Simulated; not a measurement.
# Predicting a coupling of LaFe2Ge2 from a short series in isotropic strain

How does one exchange coupling of LaFe2Ge2 follow strain? One row of the series is withheld as a test of the fit.

Calculated with an electronic-structure code; PBEsol; plane-wave spin-polarised DFT, collinear, PAW, exchange couplings from one run's states; PAW set soft_1.

In doubt: couplings from runs with rigid moments are approximate, which bears on exchange couplings and what follows from them.

## Step 1: The structure

The structure is tetragonal, space group I4/mmm (No. 139). Conventional cell: a = 4.081 Å, b = 4.081 Å, c = 10.958 Å, α = 90.00°, β = 90.00°, γ = 90.00°. Nearest to La lie 8 Ge at 3.18 Å and 8 Fe at 3.42 Å. Nearest to Fe lie 4 Ge at 2.48 Å and 4 Fe at 2.89 Å and 4 La at 3.42 Å. Ge has 4 Fe at 2.48 Å and 1 Ge at 2.65 Å and 4 La at 3.18 Å nearest. Farther neighbours are not listed.

## Step 2: The reference run

File input.yaml:

```yaml
crystal:
  lattice:
    - [-2.0405867247, 2.0405867247, 5.4789382642]
    - [2.0405867247, -2.0405867247, 5.4789382642]
    - [2.0405867247, 2.0405867247, -5.4789382642]
  atoms:
    - { symbol: La, position: [0.0, 0.0, 0.0] }
    - { symbol: Fe, position: [0.75, 0.25, 0.5], spin: 2.3 }
    - { symbol: Fe, position: [0.25, 0.75, 0.5], spin: 2.3 }
    - { symbol: Ge, position: [0.62101412, 0.62101412, 0.0] }
    - { symbol: Ge, position: [0.37898588, 0.37898588, 0.0] }
magnetization:
  spin_polarized: true
kpoints:
  mp_grid: { grid: [14, 14, 14] }
  band_path:
    path:
      - [0.0, 0.0, 0.0]
      - [0.0, 0.0, 0.5]
      - [0.25, 0.25, 0.25]
      - [0.0, 0.5, 0.0]
      - [0.0, 0.0, 0.0]
      - [0.5, 0.5, -0.5]
      - [0.2846782608, 0.7153217392, -0.2846782608]
    npoints: 11
hamiltonian:
  xc: pbesol
  pseudopotentials: { kind: paw, paw: { folder: soft_1 }, xc_functional: pbe }
scf:
  occupations: { method: fermi_dirac, width: 0.1 }
  lower_state_search: "off"
output:
  write_bands: true
  eigenstates:
    nscf_kmesh: { grid: [14, 14, 14] }
    top_band: c72
    exchange_couplings: { magnetic: [{ species: Fe }] }
checkpoint:
  read: ground.run
```

On the command line:

```
> dft run input.yaml --threads 4 --pin off --max-ram 8192MiB --backend cpu --events-out ev --progress --plain --runs-dir out
```

Numbers of over 12 decimals in the logs are rounded to 6 here.

The log of the run:

```text
[...]
k-point 0 ↑: bands = [... 32 lower, 11.4739, 11.6373, 12.3167, 12.3167, 12.4190, 12.7956, 14.5871, 14.5871, ... 6 higher]
  k-point 1 ↑: bands = [... 32 lower, 11.4718, 11.6017, 11.9635, 12.3720, 12.6764, 12.7821, 14.1357, 14.7207, ... 6 higher]
  k-point 2 ↑: bands = [... 32 lower, 11.4362, 11.5057, 11.6549, 12.4962, 12.7638, 12.8237, 13.4268, 15.0381, ... 6 higher]
  k-point 243 ↓: bands = [... 32 lower, 12.8790, 14.1325, 14.1325, 14.3045, 14.6148, 14.8344, 15.1849, 15.4232, ... 6 higher]
[key lines of the parts left out:]
SCF converged after 3 iterations
Magnetization: 4.6114 μB (37.8057 up, 33.1943 down)
Free energy (F): -23568.369596 eV
Fermi energy:    13.324801 eV
```

Elapsed: 3.9 min, on 4 threads of Arm Neoverse V2, shared host; peak memory 2.7 GiB.

No rotation is typed; constrained moments failed or did not fit here, and the run fell back to rigid ones.

The state is ferromagnetic, the couplings are taken by the formula for rigid moments, and E = −Σ J_ij e_i·e_j over ordered pairs of unit vectors. The series follows the Fe–Fe pairs at 2.89 Å that are the strongest in this run. The other runs scale the cell and the atoms with it by 1 + ε, without relaxing, and converge the same order anew.

## Step 3: The series

| strain ε (%) | J (meV) | mean-field temperature (K) | largest moment (μB) | cheapest rotation on the mesh | gap |
| --- | --- | --- | --- | --- | --- |
| -4 | 7.157 | 192 | 1.21 | negative | none |
| -2 | 7.742 | 179 | 1.63 | negative | none |
| -1 | ? | ? | ? | ? | ? |
| 0 | 19.97 | 476 | 2.33 | not negative | none |
| +1 | 21.47 | 569 | 2.44 | not negative | none |
| +2 | 22.22 | 631 | 2.53 | not negative | none |
| +4 | 22.47 | 696 | 2.67 | not negative | none |

The cheapest rotation is the lowest energy of a small turn of the moments; a negative one marks a state that is not the lowest by its couplings. Wanted: J at strain ε = -1 %.

## Step 4: The fit

J is a net of several terms, and no law is assured; as a first guess try a power of the distance, |J| ∝ d^(−n), a straight line of ln|J| against ln(1 + ε): ln|J| = a + b ln(1 + ε), with n = −b.

| x = ln(1 + ε) | y = ln\|J\| | x − x̄ | y − ȳ | fit |
| --- | --- | --- | --- | --- |
| -0.04082 | 1.968 | -0.0421 | -0.747 | 1.987 |
| -0.02020 | 2.047 | -0.0215 | -0.668 | 2.343 |
| 0 | 2.994 | -0.00132 | 0.279 | 2.692 |
| 0.009950 | 3.067 | 0.00863 | 0.352 | 2.864 |
| 0.01980 | 3.101 | 0.0185 | 0.386 | 3.034 |
| 0.03922 | 3.112 | 0.0379 | 0.397 | 3.369 |

With x̄ = 0.001325 and ȳ = 2.715, least squares gives b = Σ(x − x̄)(y − ȳ)/Σ(x − x̄)² = 17.27 and a = ȳ − b x̄ = 2.692. At x = -0.01005 the line gives y = 2.518, so J = 12.4 meV.

## Step 5: Results

```
J predicted by the fit                     : 12.4 meV
J of the withheld run                      : 17.0 meV
mean-field temperature of the withheld run : 347 K
largest moment of the withheld run         : 2.17 μB
its cheapest rotation and gap              : negative, none
```

In words: The fit predicts 12.4 meV, and the withheld run gave 17.0 meV: a miss of 27 %. The line holds the rows used within 35 % of J, so this law does not describe the series. No exponent is read from so poor a fit. In 4 of the 7 runs the program gave no Tyablikov temperature (state not lowest and mean unsettled). Where the cheapest rotation is negative the state is not the lowest by its own couplings, or nearly so, and the mean-field temperature can be that of another order; the fit is made on J alone.

What this leaves open: Computed site moments are counted inside spheres whose size follows the cell. Couplings at rigid moments can miss size and sign. Atoms were strained with the cell and not relaxed. Temperatures are mean-field values for classical spins, which lie above the model's own transition. Against total energies, these couplings put the other orders at 7.7 meV («antiferro q=(1/2,1/2,1/2) +−+−», self-consistent 6.5), 68 meV («antiferro q=(0,1/2,0) +−+−», self-consistent 11), 134 meV («antiferro q=(1/2,1/2,1/2) +−−+», self-consistent 13) and 175 meV («antiferro +−», self-consistent 61) a magnetic atom above «ferro ++» (free energies at a smearing of 0.1 eV; pairs out to 11.8 Å, the last 1 Å of which moves the sums by up to 0.98 meV; q in fractions of the reciprocal vectors of the smallest cell). The cell is a computed entry of a database, at its computed volume; whether it is the phase that this substance takes at low temperature was not checked, so the results belong to this structure alone. The program's own search for lower states was off in the run that this rests on.

[Logs and program files are shortened in this print: banners, set-up blocks, solver, clock and traceback lines can be left out without a mark of their own.]

[Logs are printed without paths, hosts, clocks, repeated set-up lines and the standing remarks that a program may print on its own settings, such as how far it seeks lower states.]

[Hosts, paths, dates, database ids (printed as entryN), source tags and the programs' standing remarks are cut or masked in the printed files.]

[Where a cell is said to come from a database of computed structures, the database is the Materials Project.]
